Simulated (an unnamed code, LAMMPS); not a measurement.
# Settings and their price: aqueous Rb+ and F-, 2.5 mol of salt per kg of water at 300 K (207 atoms)

Density of this cell: 1.21 g/cm³. The cell holds 207 atoms: 67 O, 134 H, 3 Rb and 3 F. Its edges and angles: a = 12.764 Å, b = 12.764 Å, c = 12.764 Å, α = 90.0°, β = 90.0°, γ = 90.0°. 67 H2O, 3 Rb+, 3 F- placed at random, at 1.21 g/cm³; overlaps pushed apart, then 10 ps at 420 K with Joung-Cheatham ions (J. Phys. Chem. B 112, 9020 (2008)); SPC/E water (Berendsen, Grigera and Straatsma, J. Phys. Chem. 91, 6269 (1987)). Snapshot after 20 ps at 300 K and fixed volume.

Geometry: as in the input.

Reference run: Kohn-Sham DFT, PBE+D3(BJ), PAW (set soft_2), plane waves (unnamed code), cutoff 420 eV, Γ point, fermi-dirac smearing of 0.05 eV.

| Property | Result |
| --- | --- |
| r.m.s. force component | 0.5174 eV/Å |
| pressure | -2.471 GPa |
| gap (highest filled to lowest empty level) | 3.938 eV |
| SCF cycles | 9 |
| time | 10 s on 8 threads of Intel Xeon 6975P-C (Granite Rapids), shared host |

Q: Estimate how much each variant changes the results, and its time and memory.
- own harder PAW set (1050 eV)
- support functions low
- cutoff 350 eV
- functional HSE06+D3(BJ)
- scf.eigensolver.kind = "davidson"

Each row is set against the plane-wave reference (Kohn-Sham DFT, PBE+D3(BJ), PAW (set soft_2), plane waves; r.m.s. force component 0.517 eV/Å). Energies are set beside the reference only for runs with its functional, potentials and electron count. The program adds a Pulay correction for the finite basis to its stress, so pressure follows the cutoff otherwise than in a code without one. Times are for 8 threads of Intel Xeon 6975P-C (Granite Rapids), shared host. The reference's time includes grids, which some other runs skip.

| run | Δ force, r.m.s. (meV/Å) | share of r.m.s. force (%) | Δ energy (meV/atom) | Δ pressure (GPa) | Δ gap (eV) | cycles | time | host memory (GiB) |
| --- | --- | --- | --- | --- | --- | --- | --- | --- |
| reference | - | - | - | - | - | 9 | 10 s | 3.1 |
| own harder PAW set (1050 eV) | 12.6 | 2.44 | - | -0.0642 | 0.0055 | 13 | 49 s | 12 |
| support functions low | 12.3 | 2.38 | -5.80 | -0.0747 | 0.0024 | 12 | 55 s | 3.8 |
| cutoff 350 eV | 10.4 | 2.02 | 36.5 | 0.0662 | -0.0092 | 9 | 7.7 s | 2.5 |
| functional HSE06+D3(BJ) | 349 | 67.5 | - | -2.14 | 1.84 | 15 | 2.6 min | 7.7 |
| scf.eigensolver.kind = "davidson" | 0.004 | 9.0e-4 | 0 | 0 | 0 | 9 | 17 s | 3.4 |

Among the changes of functional, dispersion, potentials or spin set against this reference, functional HSE06+D3(BJ) moves the forces most, by 349 meV/Å r.m.s. (67 %). Among numerical settings the force difference runs from 0.004 meV/Å (scf.eigensolver.kind = "davidson") to 12 meV/Å (support functions low). At 207 atoms the run with support functions low takes roughly 5.3 times the time of plane waves (whose run also made extra analyses, so the like-for-like ratio is larger), in 12 SCF cycles against 9. Differences between support functions and plane waves include what basis error the plane-wave run still has. The gap changes by +1.84 eV with HSE06 (besides, the parameters of the dispersion term change with the functional). 

[Hosts, paths, dates, database ids (printed as entryN), source tags and the programs' standing remarks are cut or masked in the printed files.]
